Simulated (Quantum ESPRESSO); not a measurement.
# Bands by layer and vacuum level of bilayer T-SnSe2, part 6 of 8

How far below the vacuum do the levels of bilayer T-SnSe2 lie, and where along the normal do they sit?

Quantum ESPRESSO 7.5; DFT, PBEsol, plane waves, ultrasoft GBRV pseudopotentials, scalar-relativistic (the session's first sound run).

So far. Step 2 (The crystal that the slab is cut from: self-consistent …): At this level the gap is 0.64 eV on the k-mesh of the self-consistent run, which can miss the band edges.

### 8. Bands by layer

The bands are solved at chosen points on the fixed potential, and their plane-wave coefficients give each state's share by layer.

File bands.in:

```
&control
  calculation = 'bands'
  prefix = 'pes'
  outdir = './tmp'
  pseudo_dir = './pp'
  verbosity = 'high'
/
&system
  ibrav = 0
  nat = 6
  ntyp = 2
  ecutwfc = 40.0
  ecutrho = 200.0
  occupations = 'smearing'
  nbnd = 36
  smearing = 'fd'
  degauss = 0.00147
/
&electrons
  conv_thr = 3.6e-08
  mixing_beta = 0.3
  electron_maxstep = 120
  mixing_mode = 'local-TF'
  diago_full_acc = .true.
/
ATOMIC_SPECIES
Se 78.9710 se_pbesol_v1.uspp.F.UPF
Sn 118.7100 sn_pbesol_v1.4.uspp.F.UPF
CELL_PARAMETERS angstrom
 3.810999840 0.000000000 0.000000000
 -1.905499920 3.300421140 0.000000000
 0.000000000 0.000000000 24.191727770
ATOMIC_POSITIONS crystal
Se 0.333333330 0.666666670 0.682631660
Sn 0.000000000 0.000000000 0.617464290
Se 0.666666670 0.333333330 0.552018130
Se 0.333333330 0.666666670 0.447981870
Sn 0.000000000 0.000000000 0.382535710
Se 0.666666670 0.333333330 0.317368340
K_POINTS crystal
48
 0.33333333 0.33333333 0.00000000 1
 0.31666667 0.31666667 0.00000000 1
 0.30000000 0.30000000 0.00000000 1
 0.28333333 0.28333333 0.00000000 1
 0.26666667 0.26666667 0.00000000 1
 0.25000000 0.25000000 0.00000000 1
 ! [... 40 more points ...]
 0.36666667 0.26666667 0.00000000 1
 0.35000000 0.30000000 0.00000000 1
```

Command:

```console
OMP_NUM_THREADS=1 mpirun -n 4 pw.x -nk 4 -in bands.in > bands.out
```

The log of the run:

```text
[banner, memory and clock lines left out]
Program PWSCF v.7.5 starts

          URL

     Atomic positions and unit cell read from directory:
     ./tmp/pes.save/

     Message from routine setup:
     using ibrav=0 with symmetry is DISCOURAGED, use correct ibrav instead

     G-vector sticks info

     bravais-lattice index     =            0
     lattice parameter (alat)  =       7.2017  a.u.
     unit-cell volume          =    2053.3916 (a.u.)^3
     number of atoms/cell      =            6
     number of atomic types    =            2
     number of electrons       =        52.00
     number of Kohn-Sham states=           36
     kinetic-energy cutoff     =      40.0000  Ry
     charge density cutoff     =     200.0000  Ry
     Exchange-correlation= SLA  PW   PSX  PSC
                           (   1   4  10   8   0   0   0)

     celldm(1)=   7.201746  celldm(2)=   0.000000  celldm(3)=   0.000000
     celldm(4)=   0.000000  celldm(5)=   0.000000  celldm(6)=   0.000000

     crystal axes: (cart. coord. in units of alat)
               a(1) = (   1.000000   0.000000   0.000000 )
               a(2) = (  -0.500000   0.866025   0.000000 )
               a(3) = (   0.000000   0.000000   6.347869 )

     reciprocal axes: (cart. coord. in units 2 pi/alat)
               b(1) = (  1.000000  0.577351 -0.000000 )
               b(2) = (  0.000000  1.154701  0.000000 )
               b(3) = (  0.000000 -0.000000  0.157533 )

     PseudoPot. # 1 for Se read from file:
     ./pp/se_pbesol_v1.uspp.F.UPF
     Pseudo is Ultrasoft + core correction, Zval =  6.0
     Generated by new atomic code, or converted to UPF format
     Using radial grid of  877 points,  6 beta functions with:
                l(1) =   0
                l(2) =   0
                l(3) =   1
                l(4) =   1
                l(5) =   2
                l(6) =   2
     Q(r) pseudized with  8 coefficients,  rinner =    1.300   1.300   1.300
                                                       1.300   1.300

     PseudoPot. # 2 for Sn read from file:
     ./pp/sn_pbesol_v1.4.uspp.F.UPF
     Pseudo is Ultrasoft + core correction, Zval = 14.0
     Generated by new atomic code, or converted to UPF format
     Using radial grid of  891 points,  6 beta functions with:
                l(1) =   0
                l(2) =   0
                l(3) =   1
                l(4) =   1
                l(5) =   2
                l(6) =   2
     Q(r) pseudized with  8 coefficients,  rinner =    1.350   1.350   1.350
                                                       1.350   1.350

     atomic species   valence    mass     pseudopotential
     Se                6.00    78.97100     Se( 1.00)
     Sn               14.00   118.71000     Sn( 1.00)

     12 Sym. Ops., with inversion, found

                                    s                        frac. trans.

      isym =  1     identity

 cryst.   s( 1) = (     1          0          0      )
                  (     0          1          0      )
                  (     0          0          1      )

 cart.    s( 1) = (  1.0000000  0.0000000  0.0000000 )
                  (  0.0000000  1.0000000  0.0000000 )
                  (  0.0000000  0.0000000  1.0000000 )

      isym =  2     180 deg rotation - cart. axis [1,0,0]

 cryst.   s( 2) = (     1          0          0      )
                  (    -1         -1          0      )
                  (     0          0         -1      )

 cart.    s( 2) = (  1.0000000  0.0000000  0.0000000 )
                  (  0.0000000 -1.0000000  0.0000000 )
                  (  0.0000000  0.0000000 -1.0000000 )

      isym =  3     120 deg rotation - cryst. axis [0,0,1]

 cryst.   s( 3) = (     0          1          0      )
                  (    -1         -1          0      )
                  (     0          0          1      )

 cart.    s( 3) = ( -0.5000000 -0.8660258  0.0000000 )
                  (  0.8660250 -0.5000000  0.0000000 )
                  (  0.0000000  0.0000000  1.0000000 )

      isym =  4     120 deg rotation - cryst. axis [0,0,-1]

 cryst.   s( 4) = (    -1         -1          0      )
                  (     1          0          0      )
                  (     0          0          1      )

 cart.    s( 4) = ( -0.5000000  0.8660258  0.0000000 )
                  ( -0.8660250 -0.5000000  0.0000000 )
                  (  0.0000000  0.0000000  1.0000000 )

      isym =  5     180 deg rotation - cryst. axis [0,1,0]

 cryst.   s( 5) = (    -1         -1          0      )
[...]
cart.    s( 5) = ( -0.5000000 -0.8660258  0.0000000 )
[...]
isym =  6     180 deg rotation - cryst. axis [1,1,0]

 cryst.   s( 6) = (     0          1          0      )
[...]
cart.    s( 6) = ( -0.5000000  0.8660258  0.0000000 )
[...]
isym =  7     inversion

 cryst.   s( 7) = (    -1          0          0      )
[...]
cart.    s( 7) = ( -1.0000000  0.0000000  0.0000000 )
[...]
isym =  8     inv. 180 deg rotation - cart. axis [1,0,0]

 cryst.   s( 8) = (    -1          0          0      )
[...]
cart.    s( 8) = ( -1.0000000  0.0000000  0.0000000 )
[...]
isym =  9     inv. 120 deg rotation - cryst. axis [0,0,1]

 cryst.   s( 9) = (     0         -1          0      )
[...]
cart.    s( 9) = (  0.5000000  0.8660258  0.0000000 )
[...]
isym = 10     inv. 120 deg rotation - cryst. axis [0,0,-1]

 cryst.   s(10) = (     1          1          0      )
[...]
cart.    s(10) = (  0.5000000 -0.8660258  0.0000000 )
[...]
isym = 11     inv. 180 deg rotation - cryst. axis [0,1,0]

 cryst.   s(11) = (     1          1          0      )
                  (     0         -1          0      )
                  (     0          0          1      )

 cart.    s(11) = (  0.5000000  0.8660258  0.0000000 )
                  (  0.8660250 -0.5000000  0.0000000 )
                  (  0.0000000  0.0000000  1.0000000 )

      isym = 12     inv. 180 deg rotation - cryst. axis [1,1,0]

 cryst.   s(12) = (     0         -1          0      )
                  (    -1          0          0      )
                  (     0          0          1      )

 cart.    s(12) = (  0.5000000 -0.8660258  0.0000000 )
                  ( -0.8660250 -0.5000000  0.0000000 )
                  (  0.0000000  0.0000000  1.0000000 )

   Cartesian axes

     site n.     atom                  positions (alat units)
         1        Se     tau(   1) = (  -0.0000000   0.5773500   4.3332564  )
[...]
k(   10) = (   0.1833333   0.3175428   0.0000000), wk =   0.0416667
        k(   11) = (   0.1666667   0.2886753   0.0000000), wk =   0.0416667
        k(   12) = (   0.1500000   0.2598077   0.0000000), wk =   0.0416667
        k(   13) = (   0.1333333   0.2309402   0.0000000), wk =   0.0416667
        k(   14) = (   0.1166667   0.2020727   0.0000000), wk =   0.0416667
        k(   15) = (   0.1000000   0.1732052   0.0000000), wk =   0.0416667
        k(   16) = (   0.0833333   0.1443376   0.0000000), wk =   0.0416667
[...]
cryst. coord.
[...]
k(   41) = (   0.4666667   0.0666667   0.0000000), wk =   0.0416667
        k(   42) = (   0.4500000   0.1000000   0.0000000), wk =   0.0416667
        k(   43) = (   0.4333333   0.1333333   0.0000000), wk =   0.0416667
        k(   44) = (   0.4166667   0.1666667   0.0000000), wk =   0.0416667
        k(   45) = (   0.4000000   0.2000000   0.0000000), wk =   0.0416667
        k(   46) = (   0.3833333   0.2333333   0.0000000), wk =   0.0416667
        k(   47) = (   0.3666667   0.2666667   0.0000000), wk =   0.0416667
        k(   48) = (   0.3500000   0.3000000   0.0000000), wk =   0.0416667

     Dense  grid:    97945 G-vectors     FFT dimensions: (  36,  36, 216)

     Smooth grid:    70307 G-vectors     FFT dimensions: (  30,  30, 192)

     Dynamical RAM for                 wfc:       4.82 MB

     Dynamical RAM for     wfc (w. buffer):       4.82 MB

     Dynamical RAM for           str. fact:       2.99 MB

     Dynamical RAM for           local pot:       0.00 MB

     Dynamical RAM for          nlocal pot:      14.46 MB

     Dynamical RAM for                qrad:       2.27 MB

     Dynamical RAM for          rho,v,vnew:      10.89 MB

     Dynamical RAM for           G-vectors:       6.14 MB

     Dynamical RAM for          h,s,v(r/c):       0.24 MB

     Dynamical RAM for          <psi|beta>:       0.06 MB

     Dynamical RAM for                 psi:       9.64 MB

     Dynamical RAM for                hpsi:       9.64 MB

     Dynamical RAM for                spsi:       9.64 MB

     Dynamical RAM for      wfcinit/wfcrot:       9.67 MB

     Dynamical RAM for           addusdens:      72.11 MB

     The potential is recalculated from file :
     ./tmp/pes.save/charge-density

     negative rho (up, down):  4.511E-04 0.000E+00
     Starting wfcs are   34 randomized atomic wfcs +    2 random wfcs

     Band Structure Calculation
     Davidson diagonalization with overlap

     Computing kpt #:     1  of    12 on this pool

     Computing kpt #:     2  of    12 on this pool

     Computing kpt #:     3  of    12 on this pool

     Computing kpt #:     4  of    12 on this pool

     Computing kpt #:     5  of    12 on this pool

     Computing kpt #:     6  of    12 on this pool

     Computing kpt #:     7  of    12 on this pool

     Computing kpt #:     8  of    12 on this pool

     Computing kpt #:     9  of    12 on this pool

     Computing kpt #:    10  of    12 on this pool

     Computing kpt #:    11  of    12 on this pool

     Computing kpt #:    12  of    12 on this pool

     ethr =  6.92E-11,  avg # of iterations = 70.8

     End of band structure calculation

          k = 0.3333 0.5774 0.0000 (  8817 PWs)   bands (ev):

   -20.7593 -20.7593 -20.7590 -20.7590 -20.6904 -20.6904 -20.6904 -20.6904
   -20.6715 -20.6713 -11.4978 -11.4978 -11.3798 -11.3798  -6.9917  -6.8932
    -3.8622  -3.8622  -3.3724  -3.2443  -3.2443  -2.8949  -1.1511  -1.1511
    -0.0406  -0.0406   1.5633   2.6278   5.1520   5.1520   6.3413   6.3413
     6.5958   7.3585   8.0318   8.6564

          k = 0.3167 0.5485 0.0000 (  8807 PWs)   bands (ev):

   -20.7641 -20.7638 -20.7544 -20.7541 -20.6932 -20.6931 -20.6880 -20.6879
   -20.6713 -20.6711 -11.5553 -11.4902 -11.3716 -11.3652  -6.9796  -6.8866
    -3.8943  -3.8513  -3.3172  -3.2993  -3.2222  -2.8153  -1.2471  -1.0542
    -0.0889  -0.0000   1.5814   2.6184   5.0828   5.2241   6.2531   6.3717
     6.6225   7.3171   7.9230   8.5485

          k = 0.3000 0.5196 0.0000 (  8785 PWs)   bands (ev):

   -20.7682 -20.7679 -20.7498 -20.7495 -20.6957 -20.6957 -20.6866 -20.6865
   -20.6705 -20.6704 -11.6434 -11.5380 -11.3517 -11.3352  -6.9407  -6.8624
    -3.9622  -3.8107  -3.3799  -3.2110  -3.1425  -2.6531  -1.3468  -0.9546
    -0.1353   0.0295   1.6316   2.5996   5.0067   5.3036   6.1541   6.3421
     6.6657   7.2158   7.7343   8.3223

          k = 0.2833 0.4907 0.0000 (  8783 PWs)   bands (ev):

   -20.7715 -20.7712 -20.7455 -20.7453 -20.6980 -20.6979 -20.6861 -20.6861
   -20.6696 -20.6694 -11.7536 -11.6173 -11.3484 -11.2975  -6.8735  -6.8151
    -4.0143  -3.7670  -3.4041  -3.1389  -2.9811  -2.4640  -1.4328  -0.8736
    -0.1608   0.0450   1.7065   2.5806   4.9404   5.3599   6.0735   6.2842
     6.6815   7.0849   7.5458   8.0522

          k = 0.2667 0.4619 0.0000 (  8775 PWs)   bands (ev):

[...]
6.6561   6.9450   7.3792   7.7769

          k = 0.2500 0.4330 0.0000 (  8777 PWs)   bands (ev):

[...]
6.5887   6.8116   7.2418   7.5167

          k = 0.2333 0.4041 0.0000 (  8773 PWs)   bands (ev):

[...]
6.4860   6.7024   7.1338   7.2861

          k = 0.2167 0.3753 0.0000 (  8775 PWs)   bands (ev):

[...]
6.3623   6.6331   7.0461   7.0989

          k = 0.2000 0.3464 0.0000 (  8743 PWs)   bands (ev):

[...]
6.2400   6.5876   6.9652   6.9691

          k = 0.1833 0.3175 0.0000 (  8731 PWs)   bands (ev):

[...]
6.1460   6.5223   6.8896   6.9036

          k = 0.1667 0.2887 0.0000 (  8757 PWs)   bands (ev):

[...]
6.0966   6.4155   6.8241   6.8855

          k = 0.1500 0.2598 0.0000 (  8759 PWs)   bands (ev):

[...]
6.0768   6.2655   6.7453   6.8837

          k = 0.1333 0.2309 0.0000 (  8761 PWs)   bands (ev):

[...]
6.0447   6.0735   6.6026   6.8442

          k = 0.1167 0.2021 0.0000 (  8767 PWs)   bands (ev):

[...]
5.8501   5.9479   6.4292   6.7275

          k = 0.1000 0.1732 0.0000 (  8781 PWs)   bands (ev):

[...]
5.6210   5.7527   6.2777   6.5763

          k = 0.0833 0.1443 0.0000 (  8793 PWs)   bands (ev):

[...]
5.4285   5.4895   6.1565   6.4235

[...]
k = 0.4667 0.3464 0.0000 (  8788 PWs)   bands (ev):

[...]
6.1256   6.1647   6.3132   6.8147

          k = 0.4500 0.3753 0.0000 (  8788 PWs)   bands (ev):

[...]
6.0765   6.3123   6.3610   6.8363

          k = 0.4333 0.4041 0.0000 (  8786 PWs)   bands (ev):

[...]
5.9136   6.4799   6.5382   6.8778

          k = 0.4167 0.4330 0.0000 (  8782 PWs)   bands (ev):

[...]
5.9419   6.6203   6.7319   6.9878

          k = 0.4000 0.4619 0.0000 (  8796 PWs)   bands (ev):

[...]
6.3284   6.7328   6.8634   7.2561

          k = 0.3833 0.4907 0.0000 (  8784 PWs)   bands (ev):

[...]
6.6236   6.9401   6.9985   7.6401

          k = 0.3667 0.5196 0.0000 (  8779 PWs)   bands (ev):

   -20.7697 -20.7694 -20.7485 -20.7483 -20.6972 -20.6971 -20.6845 -20.6845
   -20.6709 -20.6707 -11.6104 -11.5166 -11.3612 -11.3559  -6.9545  -6.8813
    -4.0220  -3.7441  -3.4355  -3.2675  -3.0441  -2.6630  -1.2614  -1.0156
    -0.1459   0.0253   1.6348   2.5536   5.1193   5.2101   6.0515   6.3953
     6.6543   7.1701   7.3908   8.0776

          k = 0.3500 0.5485 0.0000 (  8799 PWs)   bands (ev):

   -20.7644 -20.7641 -20.7540 -20.7538 -20.6936 -20.6935 -20.6875 -20.6874
   -20.6713 -20.6711 -11.5482 -11.4880 -11.3752 -11.3679  -6.9813  -6.8891
    -3.9164  -3.8286  -3.3305  -3.3115  -3.1991  -2.8153  -1.2268  -1.0717
    -0.0897  -0.0010   1.5819   2.6124   5.1113   5.1979   6.2249   6.3969
     6.6191   7.3093   7.8392   8.4845

     XML data file, pseudopotentials, collected wavefunctions

                                        0.00s GPU  (    1114 calls)
```

The job ended after 65 s (4 MPI ranks of Intel Xeon 6975P-C (Granite Rapids), shared host; 4.3 min of CPU time).

A(k,E), total over k along the path and E. Zero: valence-band maximum.

Values in eV⁻¹, 12 rows by 16 columns, each cell a mean:
```
1.5 2.1 2.6 2.7 2.8 2.6 2.3 2.4 3.4 3.3 2.6 2.6 3.2 2.9 3.1 1.9
0.6 0.9 1.0 1.6 2.5 3.0 3.0 3.0 2.4 1.7 1.8 1.8 1.7 1.7 0.5 0.4
0.1 0.1 0.1 0.1 0.2 1.0 2.0 1.8 0.5 0.1 0.1 0.1 0.1 0.1 0.1 0.1
0.8 1.4 1.7 1.7 1.7 1.6 1.3 1.6 1.7 1.4 0.8 0.2 0.1 0.5 1.3 0.9
0.9 0.4 0.1 0.1 0.1 0.1 0.6 0.3 0.1 0.4 1.1 1.7 1.7 1.2 0.5 0.9
1.8 1.7 1.7 1.9 2.8 4.3 6.6 5.0 2.6 2.6 2.6 2.4 1.9 1.6 1.5 1.8
1.8 1.4 1.8 3.0 2.7 3.6 1.9 3.3 4.5 2.9 1.4 1.3 1.5 1.8 1.7 1.9
0.3 1.5 1.8 2.0 2.9 0.8 0.5 0.6 1.6 2.2 3.0 3.0 3.1 2.4 1.3 0.3
3.6 2.8 2.5 2.2 0.3 0.0 0.0 0.0 0.2 1.3 1.2 0.9 0.7 1.2 2.5 3.5
1.8 1.5 0.8 0.1 0.0 0.1 0.1 0.1 0.1 0.1 0.8 1.5 1.7 1.7 1.4 1.7
0.1 0.1 0.1 0.8 1.6 1.7 1.5 1.7 1.6 1.2 0.3 0.1 0.1 0.1 0.1 0.1
1.3 1.6 1.6 0.9 0.2 0.2 0.2 0.2 0.1 0.5 1.6 1.7 1.5 1.6 1.5 1.2
```
Columns: k along the path (Å⁻¹) from 0 to 2.60; rows upwards: E (eV) from -7.38 to 5.65.

A(k,E), top over k along the path and E. Zero: valence-band maximum.

Ten even steps from '0' (0.01 eV⁻¹) to '9' (3.26 eV⁻¹), each cell a mean:
```
011333223112221134543334322210
322122332432223542001112234333
001111124234444211121111220000
000000000220002211101111100000
000000000002221000000000000000
100000011211111110000000000001
001122211010001111110000001110
111100000001110000122111122111
000000000000000000000111100000
000001111122222221110000000000
222221112457984211233322222222
011111342142125532111222222100
311123212421112334310000000123
000111124100000121234444320000
011111331000000011111112222210
543332200000000001110000002235
322221000000000000011110111233
000000000000000000000111111100
000000000011111000000000000000
000000022100000111100000000000
000013211111111111231000000000
223310000000000000001333333222
```
Columns: k along the path (Å⁻¹) from 0 to 2.60; rows upwards: E (eV) from -7.38 to 5.65.

A(k,E), middle over k along the path and E. Zero: valence-band maximum.

Ten even steps from '0' (0.01 eV⁻¹) to '9' (3.61 eV⁻¹), each cell a mean:
```
001222212000000012332223223100
211111221321112331000111223222
000100113223232221222211220000
000000000220002211000111000000
000000000003331000000000000000
100000011211111110000000000001
001122211010001111100000001110
111100000001110000121111122111
000000000000000000000111100000
000001111233333333211110000000
333322234557984212343333332333
011112332144245631111222232100
211112222432112344310000000122
000122113210000212334443210000
012211122000000011112122332210
543222320000000001100000012235
433332000000000000111100011234
001000000000000000001111112110
000000000010001000000000000000
000000011100000111000000000000
000002110011111001121000000000
111210000000000000001222221111
```
Columns: k along the path (Å⁻¹) from 0 to 2.60; rows upwards: E (eV) from -7.38 to 5.65.

Peaks of A(k,E) at the labelled points: for each region the eleven nearest the zero at most, each over 6 % of that point's highest, and the highest may be left out; weight and spread sum the levels within three half widths or 0.3 eV, so near peaks share levels. Peaks of the spectral function, the first 40 of 96 rows:

```
point  weight on  E (eV)  A (1/eV)  weight near the peak  rms spread of levels (eV)
    K      total   -7.36     7.573                     2                      0.049
    K      total   -4.32     12.79                     2                          0
    K      total   -3.82     8.318                     3                       0.06
    K      total    -3.7     13.79                     3                       0.06
    K      total   -3.34      6.57                     1                          0
    K      total    -1.6     12.69                     2                          0
    K      total    -0.5     12.58                     2                          0
    K      total    1.12     6.171                     1                          0
    K      total    2.18     6.329                     1                          0
    K      total     4.7     12.76                     2                          0
    K        top   -7.36     2.935                 0.763                      0.049
    K        top   -4.32      3.51                 0.547                          0
    K        top   -3.82     2.424                  1.02                      0.056
    K        top    -3.7     5.078                  1.02                      0.056
    K        top   -3.34     1.959                 0.295                          0
    K        top    -1.6     4.247                 0.669                          0
    K        top    -0.5     3.629                 0.577                          0
    K        top    1.12     1.873                 0.303                          0
    K        top    2.18     2.046                 0.323                          0
    K        top     4.7     4.709                 0.738                          0
    K     middle   -7.36     1.702                 0.474                      0.049
    K     middle   -4.32     5.773                 0.905                          0
    K     middle   -3.82     3.471                  0.96                      0.064
    K     middle    -3.7     3.638                  0.96                      0.064
    K     middle   -3.34     2.652                 0.409                          0
    K     middle    -1.6     4.201                 0.661                          0
    K     middle    -0.5     5.318                 0.846                          0
    K     middle    1.12     2.425                 0.393                          0
    K     middle    2.18     2.236                 0.353                          0
    K     middle     4.7     3.346                 0.524                          0
    Γ      total   -1.94     6.401                     1                          0
    Γ      total   -0.82     13.92                     5                      0.098
    Γ      total   -0.62     19.99                     7                      0.172
    Γ      total   -0.36     14.46                     7                      0.187
    Γ      total   -0.18     13.73                     4                      0.094
    Γ      total     1.2     6.383                     1                          0
    Γ      total     2.2     6.346                     1                          0
    Γ      total    2.86     6.771                     2                      0.101
    Γ      total    3.06      6.77                     2                      0.101
    Γ      total    4.26     12.97                     2                          0
```

[end of part 6 of 8]

[Logs are printed without paths, hosts, clocks, repeated set-up lines and the standing remarks that a program may print on its own settings, such as how far it seeks lower states.]

[Hosts, paths, dates, database ids (printed as entryN), source tags and the programs' standing remarks are cut or masked in the printed files.]

[Maps of the electrostatic potential energy from the unnamed code leave out the sawtooth potential of an applied field or a dipole correction, so their vacuum need not be flat; work functions include it.]
